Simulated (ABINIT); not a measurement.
# LaAlH6 (R-3m): a self-consistent loop beyond G0W0, cycle by cycle

How far does self-consistency move the gap of LaAlH6 (R-3m)?

Main program and level: ABINIT 10.8.3; PBEsol and many-body steps on it, plane waves.

## Step 1: The structure

Symmetry: R-3m, No. 166, trigonal system. The conventional cell has a = 6.516 Å, b = 6.516 Å, c = 6.291 Å, α = 90.00°, β = 90.00°, γ = 120.00°. Nearest to La lie 12 H at 2.44 Å. Al has 6 H at 1.72 Å nearest. Nearest to H lie 1 Al at 1.72 Å and 5 H at 2.29 to 2.44 Å and 2 La at 2.44 Å. Farther neighbours are not listed.

The cell and positions are those that the Materials Project relaxed with its own functionals (PBE, PBE+U or r2SCAN), kept fixed. Spin-orbit coupling is left out unless a step names it.

## Step 2: Empty states on the mesh, 2×2×2 mesh, 45 bands

This step: ABINIT 10.8.3; DFT, PBEsol, plane waves, norm-conserving pseudopotentials.

The sums over transitions need many empty states on a uniform mesh; this step solves for them.

run.abi

```
acell 3*1.0 Angstrom
rprim 
  3.258000458606 1.881007441796 2.097130288200
  -3.258000458606 1.881007441796 2.097130288200
  -0.000000000000 -3.762014883593 2.097130288200
ntypat 3
znucl 57 13 1
natom 8
typat 1 2 3 3 3 3 3 3
xred 
  0.500000000000 0.500000000000 0.500000000000
  0.000000000000 0.000000000000 0.000000000000
  0.939950120000 0.291822870000 0.291822870000
  0.291822870000 0.939950120000 0.291822870000
  0.291822870000 0.291822870000 0.939950120000
  0.060049880000 0.708177130000 0.708177130000
  0.708177130000 0.060049880000 0.708177130000
  0.708177130000 0.708177130000 0.060049880000
pp_dirpath "pseudos"
pseudos "La.upf, Al.upf, H.upf"
ecut 50
ngkpt 2 2 2
nshiftk 1
shiftk 0 0 0
kptopt 1
chksymbreak 0
iscf -2
irdden 1
istwfk *1
nband 45
nbdbuf 4
tolwfr 1e-09
nstep 60
prtvol 0
indata_prefix "in"
outdata_prefix "out"
tmpdata_prefix "tmp"
```

The run is started by

```console
> OMP_NUM_THREADS=1 mpirun -n 4 abinit run.abi > log
```

Numbers of over 12 decimals in the logs are rounded to 6 here.

Output:

```text
.Version 10.8.3 of ABINIT. v10.8.2 released Aug 2026.

 Symmetries : space group R-3 m (#166); Bravais hR (rhombohedral)
[... echo of the input left out ...]
== DATASET  1 ==================================================================
-   mpi_nproc: 4, omp_nthreads: 1 (-1 if OMP is not activated)

--- !DatasetInfo
iteration_state: {dtset: 1, }
dimensions: {natom: 8, nkpt: 4, mband: 45, nsppol: 1, nspinor: 1, nspden: 1, mpw: 8790, }
cutoff_energies: {ecut:  50.0, pawecutdg:  -1.0, }
[...]
0.47770    0.50490    0.53443    0.53443    0.54959    0.54959    0.60169    0.64083
   0.77674    0.77674    0.82199    0.84150    0.90729    0.90729    0.91678    0.99279
   0.99279    1.00388    1.07588    1.07656    1.08071
 prteigrs : prtvol=0 or 1, do not print more k-points.

== END DATASET(S) ==============================================================
================================================================================

 -outvars: echo values of variables after computation  --------
            nband          45
             nkpt           4
          spgroup         166
 [... the other variables as echoed above ...]

 Calculation completed.
```

Elapsed: 12 s, on 4 MPI ranks of Arm Neoverse V2, shared host; peak memory 0.35 GiB.

Numbers from this step:

```
gap                                                           : 2.302 eV
k of the valence top                                          : 0.5, 0, 0
k of the conduction bottom                                    : 0, 0, 0
least direct gap                                              : 3.039 eV
k points computed                                             : 4
lowest point of the top converged band, above the valence top : 21.17 eV
```

On this mesh the gap is 2.302 eV.

The density comes from a self-consistent run that is not shown.

## Step 3: Screening, 2×2×2 mesh, 41 bands, screening to 87.1 eV

The RPA dielectric matrix is built and inverted for each q.

This step: RPA screening on PBEsol, plane waves, norm-conserving pseudopotentials.

run.abi, as its differences from that of step 2:

```diff
@@ -26,10 +26,11 @@
 chksymbreak 0
-iscf -2
-irdden 1
 istwfk *1
-nband 45
-nbdbuf 4
-tolwfr 1e-09
-nstep 60
-prtvol 0
+occopt 1
+irdwfk 1
+optdriver 3
+nband 41
+ecuteps 3.2
+inclvkb 2
+awtr 1
+symchi 1
 indata_prefix "in"
```

Output:

```text
.Version 10.8.3 of ABINIT. v10.8.2 released Aug 2026.

 Symmetries : space group R-3 m (#166); Bravais hR (rhombohedral)
[... echo of the input left out ...]
== DATASET  1 ==================================================================
-   mpi_nproc: 4, omp_nthreads: 1 (-1 if OMP is not activated)

--- !DatasetInfo
iteration_state: {dtset: 1, }
dimensions: {natom: 8, nkpt: 4, mband: 41, nsppol: 1, nspinor: 1, nspden: 1, mpw: 8790, }
cutoff_energies: {ecut:  50.0, pawecutdg:  -1.0, }
electrons: {nelect:   2.00000000E+01, charge:   0.00000000E+00, occopt:   1.00000000E+00, tsmear:   1.00000000E-02, }

 SCREENING: Calculation of the susceptibility and dielectric matrices

 Based on a program developped by R.W. Godby, V. Olevano, G. Onida, and L. Reining.
 Incorporated in ABINIT by V. Olevano, G.-M. Rignanese, and M. Torrent.
.Using double precision arithmetic ; gwpc =  8

[... cell and pseudopotentials left out ...]
--------------------------------------------------------------------------------

 ==== K-mesh for the wavefunctions ====
 Number of points in the irreducible wedge :     4
[... list of points left out ...]
 Together with 12 symmetry operations and time-reversal symmetry
 yields     8 points in the full Brillouin Zone.

 ==== Q-mesh for the screening function ====
 Number of points in the irreducible wedge :     4
[... list of points left out ...]
 Together with 12 symmetry operations and time-reversal symmetry
 yields     8 points in the full Brillouin Zone.

 setmesh: FFT mesh size selected  =    32x   32x   32
          total number of points  =        32768

 vcoul_init : cutoff-mode = AUXILIARY_FUNCTION
 q-points for optical limit:   1
     1)      0.000010    0.000020    0.000030

- screening: taking advantage of time-reversal symmetry
- Maximum band index for partially occupied states nbvw = 10
- Remaining bands to be divided among processors   nbcw = 31
- Number of bands treated by each node ~7

 Number of electrons calculated from density =   20.0000; Expected =   20.0000
 average of density, n =  0.038434
 r_s =    1.8382
 omega_plasma =   18.9109 [eV]

 calculating chi0 at frequencies [eV] :
  1    0.000000E+00    0.000000E+00
  2    0.000000E+00    1.891094E+01

--------------------------------------------------------------------------------
  q-point number  1        q = ( 0.000000, 0.000000, 0.000000) [r.l.u.]
--------------------------------------------------------------------------------
[... chi0 elements left out ...]
 For q-point:  0.000010 0.000020 0.000030
  dielectric constant =   8.0810
  dielectric constant without local fields =   8.9847

  Average fulfillment of the sum rule on Im[epsilon] for q-point    1 :     47.95  [%]
[... wings left out ...]
  q-point number  2        q = ( 0.500000, 0.000000, 0.000000) [r.l.u.]
--------------------------------------------------------------------------------
[... chi0 elements left out ...]
  Average fulfillment of the sum rule on Im[epsilon] for q-point    2 :     66.40  [%]

 [... 2 further q-points ...]
```

The job ended after 5.1 s (4 MPI ranks; peak memory 0.98 GiB).

Numbers from this step:

| Property | Result |
| --- | --- |
| ε∞ with local fields, on this mesh, along the program's q direction | 8.081 |
| the same without local fields | 8.985 |
| plasma frequency | 18.91 eV |
| plane waves in the screening matrix | 135 |

Local fields lower ε∞ by 10 %. On a Γ-centred mesh this coarse the value itself is usually too large, while a short band sum pulls it down.

## Step 4: G0W0

The self-energy is evaluated for the states that the input lists, and the levels follow from it, in one-shot runs by the linearised quasiparticle equation.

This step: G0W0 on PBEsol, plane waves, norm-conserving pseudopotentials.

run.abi, as its differences from that of step 3:

```diff
@@ -29,8 +29,19 @@
 irdwfk 1
-optdriver 3
+optdriver 4
 nband 41
+gwcalctyp 0
+ecutsigx 50
+symsigma 1
+nkptgw 3
+kptgw 
+  0.5000000000 0.0000000000 0.0000000000
+  0.0000000000 0.0000000000 0.0000000000
+  0.5000000000 0.5000000000 0.0000000000
+bdgw 
+  9 12
+  8 12
+  9 12
 ecuteps 3.2
-inclvkb 2
-awtr 1
-symchi 1
+irdscr 1
+ppmodel 1
 indata_prefix "in"
```

Output:

```text
.Version 10.8.3 of ABINIT. v10.8.2 released Aug 2026.

 Symmetries : space group R-3 m (#166); Bravais hR (rhombohedral)
[... echo of the input left out ...]
== DATASET  1 ==================================================================
-   mpi_nproc: 4, omp_nthreads: 1 (-1 if OMP is not activated)

--- !DatasetInfo
iteration_state: {dtset: 1, }
dimensions: {natom: 8, nkpt: 4, mband: 41, nsppol: 1, nspinor: 1, nspden: 1, mpw: 8790, }
cutoff_energies: {ecut:  50.0, pawecutdg:  -1.0, }
electrons: {nelect:   2.00000000E+01, charge:   0.00000000E+00, occopt:   1.00000000E+00, tsmear:   1.00000000E-02, }

 SIGMA: Calculation of the GW corrections

 Based on a program developped by R.W. Godby, V. Olevano, G. Onida, and L. Reining.
 Incorporated in ABINIT by V. Olevano, G.-M. Rignanese, and M. Torrent.
.Using double precision arithmetic ; gwpc =  8

[... cell and pseudopotentials left out ...]
--------------------------------------------------------------------------------

 ==== K-mesh for the wavefunctions ====
 Number of points in the irreducible wedge :     4
[... list of points left out ...]
 Together with 12 symmetry operations and time-reversal symmetry
 yields     8 points in the full Brillouin Zone.

 ==== Q-mesh for screening function ====
 Number of points in the irreducible wedge :     4
[... list of points left out ...]
 Together with 12 symmetry operations and time-reversal symmetry
 yields     8 points in the full Brillouin Zone.

 vcoul_init : cutoff-mode = AUXILIARY_FUNCTION
 q-points for optical limit:   1
     1)      0.000010    0.000020    0.000030
 setmesh: FFT mesh size selected  =    54x   54x   54
          total number of points  =       157464

 Number of electrons calculated from density =   20.0000; Expected =   20.0000
 average of density, n =  0.038434
 r_s =    1.8382
 omega_plasma =   18.9109 [eV]

 === KS Band Gaps ===
  >>>> For spin  1
   Minimum direct gap =   3.0388 [eV], located at k-point      :   0.5000  0.5000  0.0000
   Fundamental gap    =   2.3022 [eV], Top of valence bands at :   0.5000  0.0000  0.0000
                                       Bottom of conduction at :   0.0000  0.0000  0.0000
 SIGMA fundamental parameters:
 PLASMON POLE MODEL  1
 number of plane-waves for SigmaX                 8773
 number of plane-waves for SigmaC and W            135
 number of plane-waves for wavefunctions          8773
 number of bands                                    41
 number of independent spin polarizations            1
 number of spinorial components                      1
 number of k-points in IBZ                           4
 number of q-points in IBZ                           4
 number of symmetry operations                      12
 number of k-points in BZ                            8
 number of q-points in BZ                            8
 number of frequencies for dSigma/dE                 9
 frequency step for dSigma/dE [eV]                0.25
 number of omega for Sigma on real axis              0
 max omega for Sigma on real axis  [eV]           0.00
 zcut for avoiding poles [eV]                     0.10

 EPSILON^-1 parameters (SCR file):
 dimension of the eps^-1 matrix on file            135
 dimension of the eps^-1 matrix used               135
 number of plane-waves for wavefunctions          8773
 number of bands                                    41
 number of q-points in IBZ                           4
 number of frequencies                               2
 number of real frequencies                          1
 number of imag frequencies                          1

 matrix elements of self-energy operator (all in [eV])

 Perturbative Calculation

--- !SelfEnergy_ee
iteration_state: {dtset: 1, }
kpoint     : [   0.500,    0.000,    0.000, ]
spin       : 1
KS_gap     :    3.078
QP_gap     :    3.990
Delta_QP_KS:    0.912
data: !SigmaeeData |
     Band     E0 <VxcDFT>   SigX SigC(E0)      Z dSigC/dE  Sig(E)    E-E0       E
        9   3.401 -12.049 -14.573   2.711   0.783  -0.277 -11.903   0.147   3.547
       10   3.747 -12.221 -14.608   2.625   0.785  -0.274 -12.034   0.187   3.934
       11   6.825 -10.138  -5.192  -3.584   0.807  -0.239  -9.039   1.099   7.924
       12   6.965 -14.189  -3.458  -6.331   0.743  -0.347 -10.922   3.267  10.232

--- !SelfEnergy_ee
iteration_state: {dtset: 1, }
kpoint     : [   0.000,    0.000,    0.000, ]
spin       : 1
KS_gap     :    3.975
QP_gap     :    5.365
Delta_QP_KS:    1.390
data: !SigmaeeData |
     Band     E0 <VxcDFT>   SigX SigC(E0)      Z dSigC/dE  Sig(E)    E-E0       E
        8   1.966 -11.363 -14.785   3.193   0.775  -0.291 -11.541  -0.177   1.789
        9   1.966 -11.363 -14.785   3.193   0.775  -0.291 -11.541  -0.177   1.789
[...]
--- !SelfEnergy_ee
iteration_state: {dtset: 1, }
kpoint     : [   0.500,    0.500,    0.000, ]
spin       : 1
KS_gap     :    3.039
QP_gap     :    4.218
Delta_QP_KS:    1.180
data: !SigmaeeData |
     Band     E0 <VxcDFT>   SigX SigC(E0)      Z dSigC/dE  Sig(E)    E-E0       E
[...]
10   3.090 -11.471 -14.221   2.665   0.785  -0.273 -11.538  -0.067   3.023
       11   6.128 -10.055  -5.191  -3.492   0.811  -0.233  -8.942   1.112   7.241
       12   7.011 -14.961  -3.604  -6.586   0.735  -0.361 -11.455   3.506  10.517

== END DATASET(S) ==============================================================
================================================================================

 -outvars: echo values of variables after computation  --------
           etotal      0.0000000000E+00
            nband          41
             nkpt           4
          spgroup         166
 [... the other variables as echoed above ...]

 Calculation completed.
```

It took 3.9 s on 4 MPI ranks; peak memory 0.69 GiB; 15 s of CPU time.

Numbers from this step:

- G0W0 gap on the points computed: 3.307 eV
- starting gap on the mesh: 2.302 eV
- k of the valence top: 0.5, 0, 0
- k of the conduction bottom: 0.5, 0.5, 0
- Z at the valence top: 0.785
- Z at the conduction bottom: 0.811
- least direct G0W0 gap on the computed points: 3.99 eV

The gap on the mesh goes from 2.30 eV to 3.31 eV, a correction of +1.00 eV.

## Step 5: QSGW, cycle 1

This step: QSGW on PBEsol, plane waves, norm-conserving pseudopotentials.

run.abi, as its differences from that of step 4:

```diff
@@ -31,14 +31,16 @@
 nband 41
-gwcalctyp 0
+gwcalctyp 28
 ecutsigx 50
-symsigma 1
-nkptgw 3
+symsigma 0
+nkptgw 4
 kptgw 
+  0.0000000000 0.0000000000 0.0000000000
   0.5000000000 0.0000000000 0.0000000000
-  0.0000000000 0.0000000000 0.0000000000
   0.5000000000 0.5000000000 0.0000000000
+  0.5000000000 0.5000000000 0.5000000000
 bdgw 
-  9 12
-  8 12
-  9 12
+  1 17
+  1 17
+  1 17
+  1 17
 ecuteps 3.2
```

Output:

```text
.Version 10.8.3 of ABINIT. v10.8.2 released Aug 2026.

 Symmetries : space group R-3 m (#166); Bravais hR (rhombohedral)
[... echo of the input left out ...]
== DATASET  1 ==================================================================
-   mpi_nproc: 4, omp_nthreads: 1 (-1 if OMP is not activated)

--- !DatasetInfo
iteration_state: {dtset: 1, }
dimensions: {natom: 8, nkpt: 4, mband: 41, nsppol: 1, nspinor: 1, nspden: 1, mpw: 8790, }
cutoff_energies: {ecut:  50.0, pawecutdg:  -1.0, }
electrons: {nelect:   2.00000000E+01, charge:   0.00000000E+00, occopt:   1.00000000E+00, tsmear:   1.00000000E-02, }

 SIGMA: Calculation of the GW corrections

 Based on a program developped by R.W. Godby, V. Olevano, G. Onida, and L. Reining.
 Incorporated in ABINIT by V. Olevano, G.-M. Rignanese, and M. Torrent.
.Using double precision arithmetic ; gwpc =  8

[... cell and pseudopotentials left out ...]
--------------------------------------------------------------------------------

 ==== K-mesh for the wavefunctions ====
 Number of points in the irreducible wedge :     4
[... list of points left out ...]
 Together with 12 symmetry operations and time-reversal symmetry
 yields     8 points in the full Brillouin Zone.

 ==== Q-mesh for screening function ====
 Number of points in the irreducible wedge :     4
[... list of points left out ...]
 Together with 12 symmetry operations and time-reversal symmetry
 yields     8 points in the full Brillouin Zone.

 vcoul_init : cutoff-mode = AUXILIARY_FUNCTION
 q-points for optical limit:   1
     1)      0.000010    0.000020    0.000030
 setmesh: FFT mesh size selected  =    54x   54x   54
          total number of points  =       157464

 Number of electrons calculated from density =   20.0000; Expected =   20.0000
[...]
kpoint     : [   0.500,    0.500,    0.000, ]
spin       : 1
KS_gap     :    3.039
QP_gap     :    4.496
Delta_QP_KS:    1.457
data: !SigmaeeData |
     Band     E_DFT   <VxcDFT>   E(N-1)  <Hhartree>   SigX  SigC[E(N-1)]    Z     dSigC/dE  Sig[E(N)]  DeltaE  E(N)_pert E(N)_diago
[...]
--- !SelfEnergy_ee
iteration_state: {dtset: 1, }
kpoint     : [   0.500,    0.500,    0.500, ]
spin       : 1
KS_gap     :    4.490
QP_gap     :    9.184
Delta_QP_KS:    4.694
data: !SigmaeeData |
     Band     E_DFT   <VxcDFT>   E(N-1)  <Hhartree>   SigX  SigC[E(N-1)]    Z     dSigC/dE  Sig[E(N)]  DeltaE  E(N)_pert E(N)_diago
[...]
16     7.493   -16.115     7.493    23.608    -3.295    -7.388     1.000     0.000   -10.683     5.432    12.925    12.933
       17     7.522   -16.235     7.522    23.757    -3.560    -7.191     1.000     0.000   -10.752     5.483    13.005    13.019

 New Fermi energy :        2.110010E-01 Ha ,    5.741629E+00 eV
 New Exchange energy :    -6.484729E+00 Ha ,   -1.764585E+02 eV

 === QP Band Gaps ===
  >>>> For spin  1
   Minimum direct gap =   4.2072 [eV], located at k-point      :   0.5000  0.0000  0.0000
   Fundamental gap    =   3.5189 [eV], Top of valence bands at :   0.5000  0.0000  0.0000
                                       Bottom of conduction at :   0.5000  0.5000  0.0000

 writing QP data on file : out_QPS

 Convergence of QP corrections
 >>>>> For spin  1 <<<<<
.  kptgw no:  1; Maximum DeltaE = (  14.808   1.157) for band index:  1
.  kptgw no:  2; Maximum DeltaE = (  15.093   1.376) for band index:  1
.  kptgw no:  3; Maximum DeltaE = (  15.010   1.169) for band index:  1
.  kptgw no:  4; Maximum DeltaE = (  14.811   2.238) for band index:  1

== END DATASET(S) ==============================================================
================================================================================

 -outvars: echo values of variables after computation  --------
           etotal      0.0000000000E+00
            nband          41
             nkpt           4
          spgroup         166
 [... the other variables as echoed above ...]

 Calculation completed.
```

The job ended after 8.3 s (4 MPI ranks; peak memory 1.1 GiB).

Numbers from this step:

```yaml
quasiparticle_gap_on_the_mesh: 3.519 eV
gap_of_the_density_functional_on_the_mesh: 2.302 eV
k_of_the_valence_top: 0.5, 0, 0
k_of_the_conduction_bottom: 0.5, 0.5, 0
z_at_the_valence_top: 1
z_at_the_conduction_bottom: 1
least_direct_quasiparticle_gap_on_the_computed_points: 4.207 eV
```

Against G0W0 in ABINIT (2×2×2 mesh, 41 bands, screening to 87.1 eV, Godby-Needs plasmon pole), the gap moves by +0.212 eV.

(Part 1 of 2 ends here.)

[Paths, hosts, dates, memory and timing lines, banners, echoed tables and standing remarks are left out of the program output.]

[Logs are printed without paths, hosts, clocks, repeated set-up lines and the standing remarks that a program may print on its own settings, such as how far it seeks lower states.]

[Runs of the session that timed out or met a known fault of the program may be left out.]

[Hosts, paths, dates, database ids (printed as entryN), source tags and the programs' standing remarks are cut or masked in the printed files.]

[G0W0 gaps are taken among the corrected bands and points alone; a level outside them can change the order at an edge.]

[Where the unnamed code stands beside ABINIT at settings called matched, ABINIT's density can come from a denser mesh and the files from another edition; pairs whose starting gaps differed by over 0.03 eV were left out, so agreement reads better than it is.]
